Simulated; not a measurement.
## How Cr2O3 (Eskolaite) absorbs and reflects light

What colour and refractive index does Cr2O3 (Eskolaite) have at this level of theory?

Main program and level: unnamed code; DFT, PBE, plane-wave PAW, default files, scalar-relativistic, independent-particle optical response without local fields.

In doubt: warnings of the run leave room for a lower electronic state, so energies may not be the lowest and differences between runs may mislead.

**1. Set-up**

It takes space group R-3c (No. 167, trigonal). Conventional cell: a = 4.957 Å, b = 4.957 Å, c = 13.592 Å, α = 90.00°, β = 90.00°, γ = 120.00°. Nearest to Cr lie 6 O at 1.96 to 2.01 Å. Nearest to O lie 4 Cr at 1.96 to 2.01 Å. Farther neighbours and most contacts between anions are not listed.

**2. Spectrum**

With the density converged, the vertical transitions are summed over the zone.

Contents of input.yaml:

```yaml
crystal:
  lattice:
    - [2.4785, 1.4309626422, 4.5307666667]
    - [-2.4785, 1.4309626422, 4.5307666667]
    - [0.0, -2.8619252844, 4.5307666667]
  atoms:
    - { symbol: Cr, position: [0.34748, 0.34748, 0.34748], spin: 3.0 }
    - { symbol: Cr, position: [0.15252, 0.15252, 0.15252], spin: 3.0 }
    - { symbol: Cr, position: [0.65252, 0.65252, 0.65252], spin: 3.0 }
    - { symbol: Cr, position: [0.84748, 0.84748, 0.84748], spin: 3.0 }
    - { symbol: O, position: [0.5558, 0.25, 0.9442] }
    - { symbol: O, position: [0.25, 0.9442, 0.5558] }
    - { symbol: O, position: [0.9442, 0.5558, 0.25] }
    - { symbol: O, position: [0.4442, 0.75, 0.0558] }
    - { symbol: O, position: [0.75, 0.0558, 0.4442] }
    - { symbol: O, position: [0.0558, 0.4442, 0.75] }
magnetization:
  spin_polarized: true
kpoints:
  mp_grid: { grid: [6, 6, 6] }
scf:
  occupations: { method: fermi_dirac, width: 0.05 }
hamiltonian:
  xc: pbe
  pseudopotentials: { kind: paw }
output:
  optics:
    e_range: [0, 14]
    de: 0.05
    sigma: 0.15
    nscf_kmesh: { grid: [6, 6, 6] }
    bands: { spectra_wanted_up_to: 14 }
```

Started as:

```
$ dft run input.yaml --threads 4 --pin off --max-ram 8192MiB --backend cpu --events-out ev --progress --plain --runs-dir out
```

Numbers of over 12 decimals in the logs are rounded to 6 here.

What it wrote:

```text
Engine: dft, x86_64-unknown-linux-gnu
Pseudopotentials: kind: paw
Pseudopotential: Cr, paw, valence charge 14, recommended cutoff 420 eV (normal), Cr.paw
Pseudopotential: O, paw, valence charge 6, recommended cutoff 420 eV (normal), O.paw
Functional definition: PBE
  parameter kappa = 0.804
  parameter beta = 0.066725
  exchange = pbe_x(kappa = kappa, mu = beta*pi^2/3)
  correlation = pbe_c(beta = beta)
Crystal: 10 atoms, lattice volume = 96.414 Å³
Basis set: ecut = 420 eV, 1857 PW (Γ)
Bands: 63, of which v1, the nominal top of the filled ones, is band 46 counted from 1 (45 counted from 0)
Symmetry: 12 space group operations
Space group: R-3c (ITA 167), of the structure as read, at distance tolerance 4.6e-5 Å
Magnetic group: BNS 167.103 (UNI 1333), of the structure as read, at distance tolerance 4.6e-5 Å
k-points: 32 of 216
Non-local potential: Cr, projectors of the file, l = 0: 3, l = 1: 2, l = 2: 3, l = 3: 1
Non-local potential: O, projectors of the file, l = 0: 2, l = 1: 2, l = 2: 1
PAW form: soft (Blöchl's): semilocal exchange-correlation on the pseudo side does not see the compensation charge
PAW one-centre angular grid: Cr, 590 points (default); XC on 64 Gauss nodes
PAW one-centre angular grid: O, 110 points (default); XC on 64 Gauss nodes
Initial density: superposition of atomic densities (chi_scale 0.1, normalization cell, long waves kept (reshape's long-wave potential 0.01 eV rms))
Starting moments: Σ|m| = 12 μB on 4 of 10 sites
Initial wavefunctions: pseudopotential atomic-orbital guess
Functional: x = pbe(κ = 0.804, μ = 0.219515), c = pbe(β = 0.066725)
iter 1 solved again at ethr=1.75e-3 eV; its pass at ethr=3.10e-3 eV (dr2=1.61e0 eV) is discarded
SCF iter   1: F=—  HF=-16920.334772 eV  |F-HF|=—  |Δ(HF+E_count)|=         —  Δρ=5.57e-2 (↑5.57e-2 ↓4.41e-2)  dr2=1.61e0  dr2_m=1.54e0  M=11.989 μB ∫|m|=12.197 μB  β_m=0.30  ethr=1.75e-3  ⟨swp⟩=1.0  Hψ=17699  notcnv=0
Mixer restart at iter 1: flushing history
preconditioner: auto → Resta (q_TF=auto, 2.707 Å⁻¹)  ε∞=8.3  [insulator: Δε(μ)=0.232 eV  Ē_g=10.851 eV  σ=0.050 eV  W_gap=0.81  n_scr=26 (ndim 8)  ℏωp=29.3 eV  f_vac=0.000  D(μ)=0.20/eV (n_scr^D=0)  ε∞_Penn≈8.3]
spin=Collinear: Resta preconditioning applied to the charge; magnetization (m = ρ↑ − ρ↓) channel mixes plain (no charge-response kernel on spin).
SCF iter   2: F=—  HF=-16920.033393 eV  |F-HF|=—  |Δ(HF+E_count)|=   3.01e-1  Δρ=4.16e-2 (↑4.16e-2 ↓3.18e-2)  dr2=7.97e-1  dr2_m=8.33e-1  M=11.996 μB ∫|m|=12.199 μB  β_m=0.65  ethr=1.75e-3  ⟨swp⟩=2.0  Hψ=5086  notcnv=0
SCF iter   3: F=—  HF=-16919.940719 eV  |F-HF|=—  |Δ(HF+E_count)|=   9.27e-2  Δρ=6.12e-3 (↑6.12e-3 ↓4.05e-3)  dr2=8.98e-2  dr2_m=3.01e-3  M=12.000 μB ∫|m|=12.156 μB  β_m=0.61  ethr=8.67e-4  ⟨swp⟩=2.1  Hψ=8305  notcnv=0  defer=87
SCF iter   4: F=—  HF=-16919.938814 eV  |F-HF|=—  |Δ(HF+E_count)|=   1.90e-3  Δρ=2.34e-3 (↑1.79e-3 ↓2.34e-3)  dr2=1.14e-2  dr2_m=7.40e-4  M=12.000 μB ∫|m|=12.155 μB  β_m=0.80  ethr=9.76e-5  ⟨swp⟩=2.5  Hψ=7015  notcnv=0  defer=87
SCF iter   5: F=—  HF=-16919.944041 eV  |F-HF|=—  |Δ(HF+E_count)|=   5.23e-3  Δρ=6.03e-4 (↑6.03e-4 ↓5.51e-4)  dr2=1.50e-3  dr2_m=5.52e-5  M=12.000 μB ∫|m|=12.144 μB  β_m=0.90  ethr=1.24e-5  ⟨swp⟩=2.0  Hψ=6550  notcnv=0  defer=87
SCF iter   6: F=—  HF=-16919.944971 eV  |F-HF|=—  |Δ(HF+E_count)|=   9.30e-4  Δρ=2.17e-4 (↑2.17e-4 ↓1.74e-4)  dr2=2.23e-4  dr2_m=2.80e-6  M=12.000 μB ∫|m|=12.142 μB  β_m=0.92  ethr=1.63e-6  ⟨swp⟩=2.5  Hψ=6996  notcnv=0  defer=87
SCF iter   7: F=—  HF=-16919.945065 eV  |F-HF|=—  |Δ(HF+E_count)|=   9.38e-5  Δρ=1.22e-4 (↑1.22e-4 ↓6.74e-5)  dr2=2.48e-5  dr2_m=1.27e-6  M=12.000 μB ∫|m|=12.141 μB  β_m=0.96  ethr=2.43e-7  ⟨swp⟩=2.5  Hψ=6627  notcnv=0  defer=87
SCF iter   8: F=—  HF=-16919.945080 eV  |F-HF|=—  |Δ(HF+E_count)|=   1.47e-5  Δρ=4.56e-5 (↑3.19e-5 ↓4.56e-5)  dr2=4.79e-6  dr2_m=6.91e-8  M=12.000 μB ∫|m|=12.142 μB  β_m=0.98  ethr=2.69e-8  ⟨swp⟩=2.5  Hψ=6636  notcnv=0  defer=87
SCF iter   9: F=—  HF=-16919.945082 eV  |F-HF|=—  |Δ(HF+E_count)|=   1.86e-6  Δρ=1.67e-5 (↑1.67e-5 ↓9.98e-6)  dr2=5.79e-7  dr2_m=1.51e-8  M=12.000 μB ∫|m|=12.142 μB  β_m=0.99  ethr=5.21e-9  ⟨swp⟩=2.0  Hψ=5683  notcnv=0  defer=87
SCF iter  10: F=—  HF=-16919.945082 eV  |F-HF|=—  |Δ(HF+E_count)|=   1.62e-7  Δρ=2.77e-6 (↑2.77e-6 ↓2.73e-6)  dr2=2.33e-8  dr2_m=1.57e-10  M=12.000 μB ∫|m|=12.142 μB  β_m=0.98  ethr=6.30e-10  ⟨swp⟩=2.0  Hψ=5439  notcnv=0  defer=87
SCF iter  11: F=—  HF=-16919.945082 eV  |F-HF|=—  |Δ(HF+E_count)|=   1.07e-8  Δρ=9.43e-7 (↑9.43e-7 ↓6.64e-7)  dr2=1.92e-9  dr2_m=4.85e-11  M=12.000 μB ∫|m|=12.142 μB  β_m=0.91  ethr=2.53e-11  ⟨swp⟩=2.0  Hψ=6433  notcnv=0  defer=87
SCF iter  12: F=—  HF=-16919.945082 eV  |F-HF|=—  |Δ(HF+E_count)|=  1.64e-10  Δρ=3.09e-7 (↑3.09e-7 ↓1.68e-7)  dr2=1.80e-10  dr2_m=9.47e-12  M=12.000 μB ∫|m|=12.142 μB  β_m=0.96  ethr=2.08e-12  ⟨swp⟩=2.0  Hψ=5449  notcnv=0  defer=87
SCF iter  13: F=—  HF=-16919.945082 eV  |F-HF|=—  |Δ(HF+E_count)|=  4.73e-11  Δρ=2.99e-8 (↑2.99e-8 ↓1.74e-8)  dr2=1.49e-12  dr2_m=1.49e-13  M=12.000 μB ∫|m|=12.142 μB  β_m=0.97  ethr=1.00e-12  ⟨swp⟩=1.0  Hψ=4032  notcnv=0  defer=87
SCF iter  14: F=-16919.945082 eV  HF=-16919.945082 eV  |F-HF|=0.00e0  |Δ(HF+E_count)|=  3.64e-12  Δρ=1.70e-8 (↑1.70e-8 ↓1.28e-8)  dr2=7.04e-13  dr2_m=7.50e-15  M=12.000 μB ∫|m|=12.142 μB  ethr=1.00e-12  ⟨swp⟩=4.5  Hψ=9446  notcnv=0
SCF 1 converged in 14 iterations: F = -16919.945082 eV  dr2 = 7.04e-13
  greatest PAW one-centre occupation: 1.000 electrons in one spin orbital (limit 2), on the Cr atom at site 3 (counted from 0), in its partial waves of l = 0
WARN: an SCF from antiferromagnetic starting moments (3.00, -3.00, -3.00, 3.00, 0.00, 0.00, 0.00, 0.00, 0.00, 0.00 Bohr magnetons, atom by atom) was not made, by what the run has read of turns of its moments that order reads lower: the deck asks for what bars it, or types moments that do (magnetization.spin_polarized, in the input reference, names some of the keys), or the run goes by scf.lower_state_search: light, the default, which as a rule tries one only behind a close that has lost an order of both signs, or on which an open d or half-filled 4f shell of a PAW file has lost a moment that was set nearer to Hund's than to what is left; [rest of the remark cut]
NSCF: frozen V_eff on 32 k-points
output.optics: what the bands over the 95 summed would add to eps1, eps2 and the energy-loss function is held between a lower and an upper bound (7 Lanczos steps). eps1, eps2 and their loss function (loss_summed_bands) are given on every row as the summed bands alone make them. Along an axis, on a row where the two bounds hold the loss function to about 1 % of the greater of itself and 0.5 % of |1/eps|, its cell (loss_completed) is given, with the completed eps1 and eps2 that it is formed of (a cell that is left empty reads nan in the table and null in the record). The two bounds hold it so along every axis on all 281 rows up to 14.000 eV. [rest of the remark cut]
SCF converged after 14 iterations
Magnetization: 11.9997 μB (51.9998 up, 40.0002 down)
Absolute magnetization: 12.1495 μB (∫|ρ↑−ρ↓|, with the PAW one-centre terms)
Spin contamination: 0.0705 ħ² per cell (⟨S²⟩ above its minimum at these occupations)
Per-site moments (μB) at R_I (Å): [(2.411197, 0.810299), (2.411197, 0.810299), (2.411197, 0.810299), (2.411197, 0.810299), (0.015402, 0.810299), (0.015402, 0.810299), (0.015402, 0.810299), (0.015402, 0.810299), (0.015402, 0.810299), (0.015402, 0.810299)]
Free energy (F): -16919.945082 eV
Harris-Foulkes:  -16919.945082 eV  (|F-HF|=0.00e0)
Internal energy: -16919.944938 eV  (E = F + TS)
E sigma→0 (E₀):  -16919.945010 eV
Entropy (-TS):   -0.000144 eV (-0.014 meV/atom)
Fermi energy:    13.300492 eV
--- Per-component energies (eV) ---
  E_band       = -854.252275
  E_kinetic    = 2417.488016
  E_local      = -7891.350864  (includes V_loc(G=0)·N_el)
  E_nonlocal   = 614.136787
  E_hartree    = 3226.042081
  E_xc         = -997.615796
  E_vxc        = -1272.556350  (∫ρ·V_xc dr)
  E_paw        = -5733.926310  (= ΣΔE_a)
  E_vpaw       = -1174.070423  (= ΣTr[D̂ρ^β])
  E_aug_tail   = 0.016445  (compensation charges beyond the density's cutoff)
  E_ewald      = -8554.735299
  E_smearing   = -0.000144  (= −TS)
  E_closure    = -0.000000  (closes the sum)
  Σ components = -16919.945082   (vs F -16919.945082, Δ=0.00e0)
--- Band table (eV; the first three rows and the last of 64) ---
  k-point 0 ↑: bands = [... 42 lower, 11.2510, 11.6785, 11.6785, 11.8062, 11.8523, 11.8523, 12.5862, 12.6998, ... 13 higher]
  k-point 1 ↑: bands = [... 42 lower, 11.4775, 11.6715, 11.7465, 11.8894, 11.9550, 11.9616, 12.5611, 12.5961, ... 13 higher]
  k-point 2 ↑: bands = [... 42 lower, 11.7951, 11.8453, 11.9406, 12.0210, 12.1684, 12.1846, 12.3621, 12.4079, ... 13 higher]
  k-point 31 ↓: bands = [... 42 lower, 14.7777, 14.7777, 14.9462, 14.9462, 15.0056, 15.0056, 15.0056, 15.0056, ... 13 higher]
```

Wall time 4.3 min (4 threads of Intel Xeon at 2.50GHz (Skylake/Cascade Lake), shared host); peak memory 2.9 GiB; 12 min of CPU time.

In the SCF lines HF is the Harris–Foulkes energy and dr2 the Hartree energy of the density residual, in eV; the loop may stop once dr2 is under the threshold and the program's other checks hold. Hψ counts applications of the Hamiltonian.

Numbers from this step:

* magnetization: 12.00 μB
* absolute magnetization: 12.15 μB
* electronic dielectric constant ε∞, mean over x, y and z (by symmetry where fewer were run): 9.173
* absorption onset, first axis (α over 10⁴ cm⁻¹, or the direct gap if that lies higher): 1.292 eV
* main peak of Im epsilon, first axis: 5.643 eV
* centre of weight of the strongest loss peak in the window: 10.79 eV
* photocurrent from vertical transitions in a film 500 nm thick on a perfect mirror (two passes), AM1.5G, no front reflection, all carriers collected: 36.80 mA/cm²
* least direct gap on the mesh: 1.224 eV
* bands summed: 95
* spectra valid up to: 24.63 eV
* program's estimate of the k-sum error in Im epsilon: 0.06 %
* electrons in the f-sum: 45.36

Im ε against photon energy; read off at these points:

```
photon energy (eV)  E ∥ x or y   E ∥ z
              0.50           0       0
              1.00     0.00433  0.0176
              1.50        3.14    2.67
              1.90        5.97    10.2
              2.00        6.10    9.36
              2.35        7.41    8.27
              2.50        7.22    8.00
              3.00        6.72    6.25
              3.50         3.7    2.69
              4.00        2.96    3.53
              4.50        3.41    2.93
              5.00        5.78    6.67
              5.50        8.23    9.34
              5.65        8.66    8.89
              6.00        7.35    6.51
              6.50        6.43    6.02
              7.00        6.52    6.49
              7.50        6.09    5.40
              8.00        5.03    4.68
              8.50        4.41    4.27
              9.00        3.09    3.47
              9.50        2.64    2.53
             10.00        1.76    1.86
             10.50        1.22    1.27
             11.00        1.07    1.09
             11.50       0.960   0.963
             12.00        1.07   0.979
             12.50        1.22    1.31
             13.00        1.72    1.67
             13.50        1.97    1.76
             14.00        1.93    1.53
```

Re ε against photon energy:

```
photon energy (eV)  E ∥ x or y    E ∥ z
               0.0        8.99     9.53
               0.5        9.23     9.81
               1.0        10.2     11.1
               1.5        13.2     14.7
               2.0        10.0     8.51
               2.5        7.00     5.76
               3.0        4.85     3.02
               3.5        3.08     3.78
               4.0        5.31     4.67
               4.5        6.72     7.75
               5.0        6.62     6.63
               5.5        5.97     4.60
               6.0        2.45     1.30
               6.5        2.33     2.07
               7.0        1.40     1.77
               7.5      -0.322   -0.115
               8.0     -0.0869  -0.0230
               8.5      -0.954   -0.206
               9.0       -1.14    -1.19
               9.5      -0.704   -0.773
              10.0      -0.607   -0.614
              10.5     -0.0395   -0.149
              11.0       0.453    0.378
              11.5       0.880    0.763
              12.0        1.30     1.19
              12.5        1.68     1.63
              13.0        1.77     1.40
              13.5        1.48     1.39
              14.0        1.37     1.12
```

Values under 1 per cm are given as 1. Absorption coefficient against photon energy:

```
photon energy (eV)  E ∥ x or y (1/cm)  E ∥ z (1/cm)
             0.000                  1             1
             0.500                  1             1
             1.000               68.6           268
             1.500              65067         52657
             2.000              1.9e5         2.9e5
             2.500              3.1e5         3.6e5
             3.000              4.0e5         4.3e5
             3.500              3.3e5         2.3e5
             4.000              2.5e5         3.1e5
             4.500              2.9e5         2.4e5
             5.000              5.3e5         6.0e5
             5.500              8.1e5         9.5e5
             6.000              9.9e5         9.9e5
             6.500              9.9e5         9.7e5
             7.000              1.2e6         1.1e6
             7.500              1.4e6         1.3e6
             8.000              1.3e6         1.2e6
             8.500              1.4e6         1.3e6
             9.000              1.4e6         1.4e6
             9.500              1.3e6         1.3e6
            10.000              1.1e6         1.1e6
            10.500              8.5e5         9.0e5
            11.000              6.6e5         6.9e5
            11.500              5.4e5         5.6e5
            12.000              5.3e5         5.1e5
            12.500              5.6e5         6.1e5
            13.000              7.8e5         8.2e5
            13.500              9.6e5         9.0e5
            14.000              1.0e6         8.9e5
```

Table of reflectivity at normal incidence by photon energy; read off at these points:

```
photon energy (eV)  E ∥ x or y (%)  E ∥ z (%)
              0.00            25.0       26.1
              0.50            25.5       26.6
              1.00            27.4       28.9
              1.50            33.2       34.9
              1.80            32.5       38.4
              2.00            31.8       35.5
              2.50            30.9       32.0
              3.00            28.9       28.0
              3.50            18.8       15.8
              4.00            19.5       19.8
              4.50            23.0       24.2
              5.00            27.6       29.5
              5.50            32.6       35.1
              5.60            33.4       35.5
              5.70            33.8       35.1
              6.00            31.9       31.4
              6.50            29.3       28.4
              7.00            31.2       30.4
              7.50            35.2       32.6
              8.00            31.5       30.1
              8.50            34.8       29.8
              8.60            35.5       30.9
              9.00            34.9       35.4
              9.50            29.9       30.6
             10.00            28.7       28.7
             10.50            18.2       20.5
             11.00            9.23       10.3
             11.50            4.85       5.51
             12.00            4.67       4.18
             12.50            5.79       6.26
             13.00            8.70       8.58
             13.50            10.5       9.25
             14.00            10.3       8.25
```

Refractive index n and extinction k against photon energy:

```
photon energy (eV)  n, E ∥ x or y  k, E ∥ x or y  n, E ∥ z  k, E ∥ z
                 0           3.00              0      3.09         0
                 1           3.20         6.8e-4      3.33   0.00264
                 2           3.30          0.924      3.25      1.44
                 3           2.56           1.31      2.23      1.40
                 4           2.39          0.620      2.29     0.770
                 5           2.78           1.04      2.83      1.18
                 6           2.26           1.63      1.99      1.63
                 7           2.01           1.62      2.06      1.57
                 8           1.57           1.60      1.53      1.53
                 9           1.04           1.49      1.11      1.56
                10          0.793           1.11     0.821      1.13
                11          0.899          0.596     0.874     0.622
                12           1.22          0.436      1.17     0.419
                13           1.45          0.590      1.34     0.623
                14           1.37          0.704      1.23     0.625
```

Optical constants at common wavelengths, from n + ik = √ε:

```
wavelength (nm)  n xy   k xy  R (%) xy     1/α xy   n z    k z  R (%) z      1/α z
           1550  3.11  0.000      26.3  over 1 mm  3.22  0.000     27.6  over 1 mm
           1064  3.32  0.016      28.9     5.2 µm  3.47  0.045     30.6     1.9 µm
            450  2.76  1.234      29.5      29 nm  2.58  1.438     30.6      25 nm
            365  2.06  1.141      22.8      25 nm  1.97  0.816     16.9      36 nm
            308  2.40  0.614      19.6      40 nm  2.28  0.740     19.3      33 nm
            248  2.78  1.040      27.6      19 nm  2.83  1.178     29.5      17 nm
            193  2.13  1.508      29.4      10 nm  2.06  1.453     28.2      11 nm
```

Rows near the edge hang on the gap, which this functional as a rule makes too small, and phonon-assisted absorption is left out.

A polished face would reflect 32 % of daylight and look grey (CIE x = 0.320, y = 0.338 under D65).

The f-sum over the summed bands holds 45.4 of the cell's 92 electrons outside the frozen cores. Up to 14 eV the strength has a mean oscillator energy of 5.3 eV, close to the main peak.

**3. Results**

```json
{
 "electronic dielectric constant ε∞, mean over x, y and z (by symmetry where fewer were run) (independent particles)": "9.17",
 "absorption onset, first axis (α over 10⁴ cm⁻¹, or the direct gap if that lies higher)": "1.29 eV",
 "main peak of Im epsilon, first axis": "5.64 eV",
 "centre of weight of the strongest loss peak in the window, first axis": "10.8 eV",
 "photocurrent from vertical transitions in a film 500 nm thick on a perfect mirror (two passes), AM1.5G, no front reflection, all carriers collected": "36.8 mA/cm²"
}
```

At this level (PBE, independent particles) Cr2O3 has a mean ε∞ = 9.17 and n = 3.11 at 1550 nm (E ∥ x); absorption sets in near 1.3 eV, and Im ε peaks at 5.6 eV (E ∥ x). The absorption coefficient passes 10⁴ cm⁻¹ at 1.29 eV, in the infrared, so it absorbs across the visible. Distinct maxima of Im ε, read by a parabola through the highest points, lie at 2.34 eV (7.4), 5.64 eV (8.7) and 7.30 eV (6.8) for E ∥ x or y. The static values by axis are 8.99 (xy), 9.53 (z). The f-sum over the summed bands holds 45.4 of the cell's 92 electrons outside the frozen cores. Up to 14 eV the strength has a mean oscillator energy of 5.3 eV, close to the main peak. A polished face would reflect 32 % of daylight and look grey (CIE x = 0.320, y = 0.338 under D65). Excitons and phonon-assisted transitions are missing, and so are local fields; PBE gaps are as a rule too small, which pulls the onset down and ε∞ up. In the base run ε includes the program's bounded estimate of what the bands above those summed add. The magnetic state comes from one start and need not be the lowest.

[Logs are printed without paths, hosts, clocks, repeated set-up lines and the standing remarks that a program may print on its own settings, such as how far it seeks lower states.]

[Hosts, paths, dates, database ids (printed as entryN), source tags and the programs' standing remarks are cut or masked in the printed files.]
